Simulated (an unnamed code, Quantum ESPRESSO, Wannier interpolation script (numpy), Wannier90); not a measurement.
**InSb: spin Hall conductivity from Wannier functions**

How well does InSb turn a charge current into a spin current?

Program: the unnamed code. Level of theory: PBE, plane waves, spinors with spin–orbit coupling; Wannier interpolation. Results are calculated unless marked as measured.

**1. The starting structure**

Symmetry: Imm2, No. 44, orthorhombic system. The conventional cell has a = 5.853 Å, b = 6.159 Å, c = 3.161 Å, α = 90.00°, β = 90.00°, γ = 90.00°. Nearest to In lie 6 Sb at 3.08 to 3.41 Å and 2 In at 3.16 Å. Nearest to Sb lie 6 In at 3.08 to 3.41 Å and 2 Sb at 3.16 Å. Farther neighbours are not listed.

The cell is taken from the Materials Project. The cell comes from a database of computed structures and need not be a phase that has been made.

**2. Self-consistent run**

Without spin–orbit coupling the spin Hall conductivity of a non-magnetic crystal vanishes, so the run uses two-component states. It also sets the energy scale for the windows of the Wannier step. A path through the zone is solved too, as a test for the model.

Contents of input.yaml:

```yaml
crystal:
  lattice:
    - [-2.926539, 3.079436, 1.580396]
    - [2.926539, -3.079436, 1.580396]
    - [2.926539, 3.079436, -1.580396]
  atoms:
    - { symbol: In, position: [0.597661, 0.097661, 0.5] }
    - { symbol: Sb, position: [0.151513, 0.151513, 0.0] }
kpoints:
  mp_grid: { grid: [8, 8, 8] }
  band_path:
    path:
      - [0.0, 0.0, 0.0]
      - [0.5, -0.5, 0.5]
      - [0.4757908173, -0.4757908173, 0.5242091827]
      - [-0.4757908173, 0.4757908173, 0.4757908173]
      - [0.0, 0.0, 0.0]
      - [0.3158460136, 0.3158460136, -0.3158460136]
    npoints: 15
scf:
  occupations: { method: fermi_dirac, width: 0.15 }
  n_extra_bands: 10
  max_iter: 120
hamiltonian:
  xc: pbe
magnetization:
  noncollinear: true
  spin_orbit: true
output:
  write_bands: true
  eigenvalues: true
checkpoint:
  write: ck
basis:
  ecutrho_ratio: 4
```

Started as:

```
dft run input.yaml --threads 2 --pin off --max-ram 6144MiB --backend cpu --events-out ev --progress --plain --runs-dir out
```

Numbers of over 12 decimals in the logs are rounded to 6 here.

The log of the run:

```text
scf.n_extra_bands = 10 over 28 filled bands (N_el = 28.0): the run solves 38 bands
Engine: dft, aarch64-unknown-linux-gnu
Pseudopotentials: kind: paw_fr
Pseudopotential: In, paw_fr, valence charge 13, recommended cutoff 420 eV (normal), In.paw#standard-fr
Pseudopotential: Sb, paw_fr, valence charge 15, recommended cutoff 420 eV (normal), Sb.paw#standard-fr
Functional definition: PBE
  parameter kappa = 0.804
  parameter beta = 0.066725
  exchange = pbe_x(kappa = kappa, mu = beta*pi^2/3)
  correlation = pbe_c(beta = beta)
non-collinear run that drives no moment, with spin-orbit: no starting moment large enough to seed its density (crystal.atoms[].spin), no starting occupations that ask for one, no magnetisation constraint and no magnetic field, so the semilocal B_xc is pinned to zero
Crystal: 2 atoms, lattice volume = 56.971 Å³
Basis set: ecut = 420 eV, 1131 PW (Γ)
Bands: 38, of which v1, the nominal top of the filled ones, is band 28 counted from 1 (27 counted from 0)
Symmetry: 4 space group operations + 4 with time reversal
Magnetic group: BNS 44.230 (UNI 328), of the structure as read, at distance tolerance 3.8e-5 Å
k-points: 95 of 512 (time reversal used)
Projection manifold: j_resolved (fully-relativistic pseudo-atomic orbitals)
Non-local potential: In, projectors of the file, l = 0: 2, l = 1: 4, l = 2: 4, l = 3: 4
Non-local potential: Sb, projectors of the file, l = 0: 2, l = 1: 4, l = 2: 4, l = 3: 4
PAW form: soft (Blöchl's): semilocal exchange-correlation on the pseudo side does not see the compensation charge
PAW one-centre angular grid: In, 590 points (default); XC on 64 Gauss nodes
PAW one-centre angular grid: Sb, 590 points (default); XC on 96 Gauss nodes
Initial density: superposition of atomic densities (chi_scale 0.1, normalization cell, long waves kept (reshape's long-wave potential 0.00 eV rms))
Initial wavefunctions: pseudopotential atomic-orbital guess
Functional: x = pbe(κ = 0.804, μ = 0.219515), c = pbe(β = 0.066725)
SCF iter   1: F=—  HF=-12086.713068 eV  |F-HF|=—  |Δ(HF+E_count)|=         —  Δρ=1.64e-2  dr2=1.74e-1  dr2_m=0.00e0 (ungated)  ethr=3.10e-3  |M|=0.00e0 ∫|m|=0.00e0 μB  |m|>n=0.0e0 m-floor=0.0e0 τ_xc=0.0e0  β_m=0.30  ⟨swp⟩=9.1  Hψ=19740  notcnv=0  defer=35
preconditioner: auto → Kerker (q_TF=auto, 2.424 Å⁻¹)  [metal: Δε(μ)=0.018 eV  Ē_g=14.622 eV  σ=0.150 eV  W_gap=0.03  n_scr=16 (ndim 8)  ℏωp=20.9 eV  f_vac=0.000  D(μ)=1.02/eV (n_scr^D=4)]
spin=Noncollinear: Kerker preconditioning applied to the charge; magnetization (m_x, m_y, m_z) channels mix plain (no charge-response kernel on spin).
SCF iter   2: F=—  HF=-12086.692078 eV  |F-HF|=—  |Δ(HF+E_count)|=   2.10e-2  Δρ=1.22e-2  dr2=9.92e-2  dr2_m=0.00e0 (ungated)  ethr=6.23e-4  |M|=0.00e0 ∫|m|=0.00e0 μB  |m|>n=0.0e0 m-floor=0.0e0 τ_xc=0.0e0  β_m=0.65  ⟨swp⟩=1.1  Hψ=4379  notcnv=0  defer=34
SCF iter   3: F=—  HF=-12086.671134 eV  |F-HF|=—  |Δ(HF+E_count)|=   2.09e-2  Δρ=3.08e-3  dr2=3.16e-3  dr2_m=0.00e0 (ungated)  ethr=3.54e-4  |M|=0.00e0 ∫|m|=0.00e0 μB  |m|>n=0.0e0 m-floor=0.0e0 τ_xc=0.0e0  β_m=0.68  ⟨swp⟩=2.0  Hψ=6942  notcnv=0  defer=36
SCF iter   4: F=—  HF=-12086.670347 eV  |F-HF|=—  |Δ(HF+E_count)|=   7.87e-4  Δρ=9.40e-4  dr2=3.74e-4  dr2_m=0.00e0 (ungated)  ethr=1.13e-5  |M|=0.00e0 ∫|m|=0.00e0 μB  |m|>n=0.0e0 m-floor=0.0e0 τ_xc=0.0e0  β_m=0.77  ⟨swp⟩=2.8  Hψ=6990  notcnv=0  defer=36
SCF iter   5: F=—  HF=-12086.670439 eV  |F-HF|=—  |Δ(HF+E_count)|=   9.23e-5  Δρ=2.48e-4  dr2=3.87e-5  dr2_m=0.00e0 (ungated)  ethr=1.34e-6  |M|=0.00e0 ∫|m|=0.00e0 μB  |m|>n=0.0e0 m-floor=0.0e0 τ_xc=0.0e0  β_m=0.89  ⟨swp⟩=2.1  Hψ=5210  notcnv=0  defer=36
SCF iter   6: F=—  HF=-12086.670433 eV  |F-HF|=—  |Δ(HF+E_count)|=   5.68e-6  Δρ=4.64e-5  dr2=1.77e-6  dr2_m=0.00e0 (ungated)  ethr=1.38e-7  |M|=0.00e0 ∫|m|=0.00e0 μB  |m|>n=0.0e0 m-floor=0.0e0 τ_xc=0.0e0  β_m=0.94  ⟨swp⟩=2.0  Hψ=4201  notcnv=0  defer=46
SCF iter   7: F=—  HF=-12086.670434 eV  |F-HF|=—  |Δ(HF+E_count)|=   3.71e-7  Δρ=1.45e-5  dr2=1.76e-7  dr2_m=0.00e0 (ungated)  ethr=6.33e-9  |M|=0.00e0 ∫|m|=0.00e0 μB  |m|>n=0.0e0 m-floor=0.0e0 τ_xc=0.0e0  β_m=0.97  ⟨swp⟩=2.0  Hψ=4258  notcnv=0  defer=46
SCF iter   8: F=-12086.670434 eV  HF=-12086.670434 eV  |F-HF|=1.27e-8  |Δ(HF+E_count)|=   1.52e-8  Δρ=4.97e-6  dr2=2.02e-8  dr2_m=0.00e0 (ungated)  ethr=3.57e-10  |M|=0.00e0 ∫|m|=0.00e0 μB  |m|>n=0.0e0 m-floor=0.0e0 τ_xc=0.0e0  ⟨swp⟩=6.7  Hψ=10126  notcnv=0
SCF 1 converged in 8 iterations: F = -12086.670434 eV  dr2 = 2.02e-8
  greatest PAW one-centre occupation: 0.995 electrons in one spin orbital (limit 2), on the Sb atom at site 1 (counted from 0), in its partial waves of l = 2
NSCF: frozen V_eff on 76 k-points
SCF converged after 8 iterations
Magnetization: |M| = 0.0000 μB,  M = (+0.0000, +0.0000, +0.0000) μB
Absolute magnetization: 0.0000 μB (∫|m|)
  site 0: m = (+0.0000, +0.0000, +0.0000) μB, |m| = 0.0000 μB  (R = 1.27 Å)
  site 1: m = (+0.0000, +0.0000, +0.0000) μB, |m| = 0.0000 μB  (R = 1.27 Å)
Free energy (F): -12086.670434 eV
Harris-Foulkes:  -12086.670434 eV  (|F-HF|=1.27e-8)
Internal energy: -12086.597853 eV  (E = F + TS)
E sigma→0 (E₀):  -12086.634143 eV
Entropy (-TS):   -0.072581 eV (-36.291 meV/atom)
Fermi energy:    9.688215 eV
--- Per-component energies (eV) ---
  E_band       = -196.631186
  E_kinetic    = 448.028348
  E_local      = -2671.383130  (includes V_loc(G=0)·N_el)
  E_nonlocal   = 728.930112
  E_hartree    = 1144.089214
  E_xc         = -354.054963
  E_vxc        = -195.618544  (∫ρ·V_xc dr)
  E_paw        = -8732.983690  (= ΣΔE_a)
  E_vpaw       = -794.758220  (= ΣTr[D̂ρ^β])
  E_aug_tail   = 0.000024  (compensation charges beyond the density's cutoff)
  E_ewald      = -2649.223767
  E_smearing   = -0.072581  (= −TS)
  E_closure    = -0.000000  (closes the sum)
  Σ components = -12086.670434   (vs F -12086.670434, Δ=0.00e0)
--- Band table (eV; the first three rows and the last of 95) ---
  k-point 0: bands = [... 24 lower, 7.3985, 7.3985, 7.8842, 7.8842, 12.9558, 12.9558, 14.6118, 14.6118, ... 6 higher]
  k-point 1: bands = [... 24 lower, 7.7408, 7.7429, 8.4348, 8.4358, 13.4112, 13.4130, 14.3028, 14.3831, ... 6 higher]
  k-point 2: bands = [... 24 lower, 8.1824, 8.1858, 9.3619, 9.3627, 12.9386, 12.9625, 13.8336, 13.8867, ... 6 higher]
  k-point 94: bands = [... 24 lower, 5.1292, 5.1292, 5.3126, 5.3126, 13.4626, 13.4626, 17.3257, 17.3257, ... 6 higher]
```

Wall time 27 s (2 threads of Arm Neoverse V2, shared host); peak memory 0.72 GiB.

In the SCF lines HF is the Harris–Foulkes energy and dr2 the Hartree energy of the density residual, in eV; the loop may stop once dr2 is under the threshold and the program's other checks hold. Hψ counts applications of the Hamiltonian.

This step gave:

```yaml
fermi_energy: 9.688 eV
```

The run, held to time reversal, converged; its Fermi energy lies at 9.69 eV on this program's zero.

**3. Overlaps and projections**

Hall sums need up to millions of k-points, far too many to solve directly. Wannier functions carry the Hamiltonian from a coarse mesh to any point. States in the frozen window are kept exactly on the mesh, and the wide outer window gives the s and p orbitals states to project on.

Trial orbitals: In 5s, In 5p, Sb 5s and Sb 5p (16 spinor functions). The windows are counted from the Fermi energy of the run before: outer to 13.7 eV above it, frozen to 2.9 eV.

input.yaml, the sections that differ from step 2:

```yaml
kpoints:
  mp_grid: { grid: [8, 8, 8] }
checkpoint:
  read: ck
output:
  wannier:
    kmesh: [5, 5, 5]
    projections:
      - { species: In, l: s, shell: 5 }
      - { species: In, l: p, shell: 5 }
      - { species: Sb, l: s, shell: 5 }
      - { species: Sb, l: p, shell: 5 }
    seedname: w
    disentanglement: { window: [-1.62, 23.36], frozen_window: [-1.62, 12.6] }
# crystal, scf, hamiltonian, magnetization, basis: as in step 2
```

The log of the run:

```text
[...]
Crystal: 2 atoms, lattice volume = 56.971 Å³
Basis set: ecut = 420 eV, 1131 PW (Γ)
Bands: 38, of which v1, the nominal top of the filled ones, is band 28 counted from 1 (27 counted from 0)
Symmetry: 4 space group operations + 4 with time reversal
[...]
k-points: 95 of 512 (time reversal used)
Projection manifold: j_resolved (fully-relativistic pseudo-atomic orbitals)
[...]
Stability of the state it starts from, as read at its close in the noncollinear treatment: not read negative (Ritz values of 1 − χ₀K, real part plus size of imaginary part, from 0.99 to 1.1, by its mixing steps under the symmetry group of the SCF that read it)
[...]
iter 1 solved again at ethr=1.91e-6 eV; its pass at ethr=3.10e-3 eV (dr2=5.34e-4 eV) is discarded
SCF iter   1: F=—  HF=-12086.670446 eV  |F-HF|=—  |Δ(HF+E_count)|=         —  Δρ=6.74e-6  dr2=1.92e-8  dr2_m=0.00e0 (ungated)  ethr=1.91e-6  |M|=0.00e0 ∫|m|=0.00e0 μB  |m|>n=0.0e0 m-floor=0.0e0 τ_xc=0.0e0  β_m=0.30  ⟨swp⟩=2.6  Hψ=27316  notcnv=0
eigensolver tolerance schedule: the retry pair's looser diagonalisation over-reported the residual by 27786.97 of it (diagonalisation noise at an unbounded share of the residual, at the tolerance the schedule requests for it); recorded, not acted on — ethr = c·dr2/N_el stays at c = 1.0e-1
[...]
SCF iter   2: F=—  HF=-12086.670434 eV  |F-HF|=—  |Δ(HF+E_count)|=   1.27e-5  Δρ=3.84e-6  dr2=1.39e-8  dr2_m=0.00e0 (ungated)  ethr=6.86e-11  |M|=0.00e0 ∫|m|=0.00e0 μB  |m|>n=0.0e0 m-floor=0.0e0 τ_xc=0.0e0  β_m=0.37  ⟨swp⟩=7.6  Hψ=15382  notcnv=0
SCF iter   3: F=-12086.670434 eV  HF=-12086.670434 eV  |F-HF|=3.47e-9  |Δ(HF+E_count)|=   2.03e-9  Δρ=2.68e-6  dr2=7.61e-9  dr2_m=0.00e0 (ungated)  ethr=4.96e-11  |M|=0.00e0 ∫|m|=0.00e0 μB  |m|>n=0.0e0 m-floor=0.0e0 τ_xc=0.0e0  ⟨swp⟩=1.0  Hψ=7619  notcnv=0
SCF 1 converged in 3 iterations: F = -12086.670434 eV  dr2 = 7.61e-9
[...]
NSCF: frozen V_eff on 30 k-points
WARN: eigensolver did not converge in 7 slots of this pass, the one above among them; of largest residual over every band (k=28): 2 band(s) unlocked (lowest unlocked band 36, counted from 0; max residual 4.50e-4 eV among the unlocked bands, 4.50e-4 eV over every band); of lowest unlocked band (k=0): band 36
the Wannier pass solved 30 of the 125 points of its mesh, and has the states at the others by symmetry: states obtained by the crystal's operations at points that were solved too leave a residual of 3.09e-13 eV (read by the count's bands and the next), within 1.11e-5 eV
[...]
SCF converged after 3 iterations
Magnetization: |M| = 0.0000 μB,  M = (+0.0000, +0.0000, +0.0000) μB
Absolute magnetization: 0.0000 μB (∫|m|)
  site 0: m = (+0.0000, +0.0000, +0.0000) μB, |m| = 0.0000 μB  (R = 1.27 Å)
  site 1: m = (+0.0000, +0.0000, +0.0000) μB, |m| = 0.0000 μB  (R = 1.27 Å)
Free energy (F): -12086.670434 eV
[...]
Internal energy: -12086.597853 eV  (E = F + TS)
E sigma→0 (E₀):  -12086.634143 eV
Entropy (-TS):   -0.072581 eV (-36.290 meV/atom)
Fermi energy:    9.688229 eV
[...]
--- Band table (eV; the first three rows and the last of 95) ---
  k-point 0: bands = [... 24 lower, 7.3985, 7.3985, 7.8842, 7.8842, 12.9558, 12.9558, 14.6118, 14.6118, ... 6 higher]
  k-point 1: bands = [... 24 lower, 7.7409, 7.7429, 8.4348, 8.4358, 13.4112, 13.4130, 14.3028, 14.3831, ... 6 higher]
  k-point 2: bands = [... 24 lower, 8.1824, 8.1858, 9.3619, 9.3628, 12.9386, 12.9625, 13.8336, 13.8867, ... 6 higher]
  k-point 94: bands = [... 24 lower, 5.1292, 5.1292, 5.3126, 5.3126, 13.4626, 13.4626, 17.3257, 17.3257, ... 6 higher]
```

Elapsed: 49 s, on 2 threads; peak memory 0.84 GiB; 96 s of CPU time.

The run warns that some states missed the solver's threshold; the test on the path below shows whether that reached the model.

The run wrote the overlaps, projections and energies for the next step.

**4. Berry-phase sums**

The spin Berry curvature peaks sharply where spin–orbit coupling splits states near the Fermi energy, so the sum is repeated on finer meshes, and a temperature smooths the occupation step.

A script picks the subspace from the projections, lowers the spread by a short descent, and takes spin and orbital operators from the orthonormalised projections. Pairs of states closer than 0.02 eV are damped in the spin and orbital sums (the key broadening serves the optics alone). Meshes are rounded to multiples of the Wannier mesh, and the results are averaged over the point group, which imposes its zeros and equalities. The tops of the windows are set anew from the energies on the Wannier mesh. 

Contents of berry.in:

```
seed = w
model = projections
fermi_energy = 9.68822
temperature = 100
threads = 2
electrons = 8
meshes = 30 30 30  65 65 65  100 100 100
reduce_mesh = true
outer_window = -1.62 22.32
frozen_window = -1.62 12.69
subspace_iterations = 15
spread_steps = 150
start = atomic
broadening = 0.1
plane = -0.0 -0.5 -0.5  0 1 0  0 0 1
plane_points = 61
node_window = 0.2
node_mesh = 14
bands_file = bands.tsv
path = 0 0 0  0.5 -0.5 0.5  0.47579082 -0.47579082 0.52420918  -0.47579082 0.47579082 0.47579082  0 0 0  0.31584601 0.31584601 -0.31584601
check_window = 1.5
```

Started as:

```
python berry.py berry.in
```

The log of the run:

```text
Wannier interpolation of Berry-phase quantities

 bands 52, functions 16, k-points 125 (5 5 5), neighbours 12
 states in the outer window: 22 to 30; frozen: 8 to 14
 subspace: Omega_I = 28.4255 A^2 after 15 iterations; least singular value of the projections 3.22e-01; spread descent 58 steps; share on the trial orbitals 0.9914
 total spread 37.6812 A^2
   n      centre (A)                     spread (A^2)
   1    0.0000    3.0794   -0.4602     2.0617
   2    0.0000    3.0794   -0.4602     2.0617
   3    0.0000    3.0794    1.0834     2.0253
   4    0.0000    3.0794    1.0834     2.0253
   5    0.0000    3.0794    0.3475     3.2845
   6    0.0000    3.0794    0.3475     3.2845
[...]
sums are averaged over 8 operations of the point group (4 with time reversal)
 Fermi level of the model for 8 electrons at 100 K: 9.7298 eV (+42 meV from the typed one)

 bands on the path within 1.5 eV of the Fermi level: miss against the run's own, r.m.s. 55.1 meV, largest 172 meV (224 levels)
 model ready after 10 s

 anomalous Hall conductivity at the Fermi level (S/cm)
   mesh            T = 0: yz          zx          xy    |  T: yz          zx          xy       seconds   points summed
   30   30   30          0.0         0.0         0.0  |         0.0         0.0         0.0       5.2     27000
   65   65   65          0.0         0.0         0.0  |         0.0         0.0         0.0       8.2     42875
  100  100  100          0.0         0.0         0.0  |         0.0         0.0         0.0      27.6    145750
 mesh 30 30 30: spin Hall z:xy x:yz y:zx     502.3     271.8     348.3; orbital   -1297.2    -151.1     883.6; Nernst   0.000   0.000   0.000
 mesh 65 65 65: spin Hall z:xy x:yz y:zx     499.2     220.6     391.4; orbital   -1266.2    -173.7     837.0; Nernst   0.000   0.000   0.000
 mesh 100 100 100: spin Hall z:xy x:yz y:zx     511.7     204.7     386.6; orbital   -1312.3    -201.6     848.6; Nernst   0.000   0.000   0.000
 largest part removed by the averaging on the shifted mesh 30 30 30 (noise of model and mesh): ahc 9, shc 43, ohc 17

 at the Fermi level, T = 100 K: states below 8.000, density of states 0.887 /eV a cell
[...]
plasma energies xx yy zz (eV):    7.801    7.984    8.346
[...]
spin Hall conductivity ((hbar/e) S/cm); rows current, columns field
   x         0.0        0.0        0.0
             0.0        0.0      204.7
             0.0     -484.1        0.0
   y         0.0        0.0     -135.7
             0.0        0.0        0.0
           386.6        0.0        0.0
   z         0.0      511.7        0.0
          -534.5        0.0        0.0
             0.0        0.0        0.0
 orbital (atom-centred) Hall conductivity ((hbar/e) S/cm); rows current, columns field
   x         0.0        0.0        0.0
             0.0        0.0     -201.6
             0.0      952.3        0.0
   y         0.0        0.0    -2393.1
             0.0        0.0        0.0
           848.6        0.0        0.0
   z         0.0    -1312.3        0.0
           855.2        0.0        0.0
             0.0        0.0        0.0
 Berry curvature dipole D_ab:   0.0000   0.0382   0.0000  -0.5266   0.0000   0.0000   0.0000   0.0000   0.0000

[...]
curvature map on 61 x 61 points: largest |Omega| x y z (A^2)       74.0       45.7       30.8

 touching points of neighbouring bands within 0.2 eV: 6 found (1 s; the search isn't exhaustive)
    k (fractional)              lower band  E-EF (eV)  Chern number
   0.3515   0.0217  -0.3515        9      -0.164 line or unresolved
   0.1039   0.2454  -0.2454        9      -0.159 line or unresolved
   0.0092   0.3476  -0.0092        9       0.096 line or unresolved
   0.3471   0.0076  -0.3471        9       0.129 line or unresolved
  -0.0427   0.2835  -0.2835        7      -0.083 line or unresolved
   0.1669   0.2803  -0.2877       10       0.045       +1

 done after 53 s
```

Wall time 53 s (2 threads); peak memory 0.35 GiB.

The model misses the run's bands near the Fermi energy by more than 50 meV r.m.s. or 400 meV, so its sums are not taken as properties.

Numbers from this step:

```
least singular value of the projections            : 0.3216
miss along the path near the Fermi energy, r.m.s.  : 0.05512 eV
miss along the path near the Fermi energy, largest : 0.1715 eV
```

[end of part 1 of 2]

[Logs and program files are shortened in this print: banners, set-up blocks, solver, clock and traceback lines can be left out without a mark of their own.]

[Logs are printed without paths, hosts, clocks, repeated set-up lines and the standing remarks that a program may print on its own settings, such as how far it seeks lower states.]

[Hosts, paths, dates, database ids (printed as entryN), source tags and the programs' standing remarks are cut or masked in the printed files.]

[Where a cell is said to come from a database of computed structures, the database is the Materials Project.]

[Lattice constants of own cells that a recipe calls measured were typed without a cited source.]

[This study's Quantum ESPRESSO runs used version 7.5.]
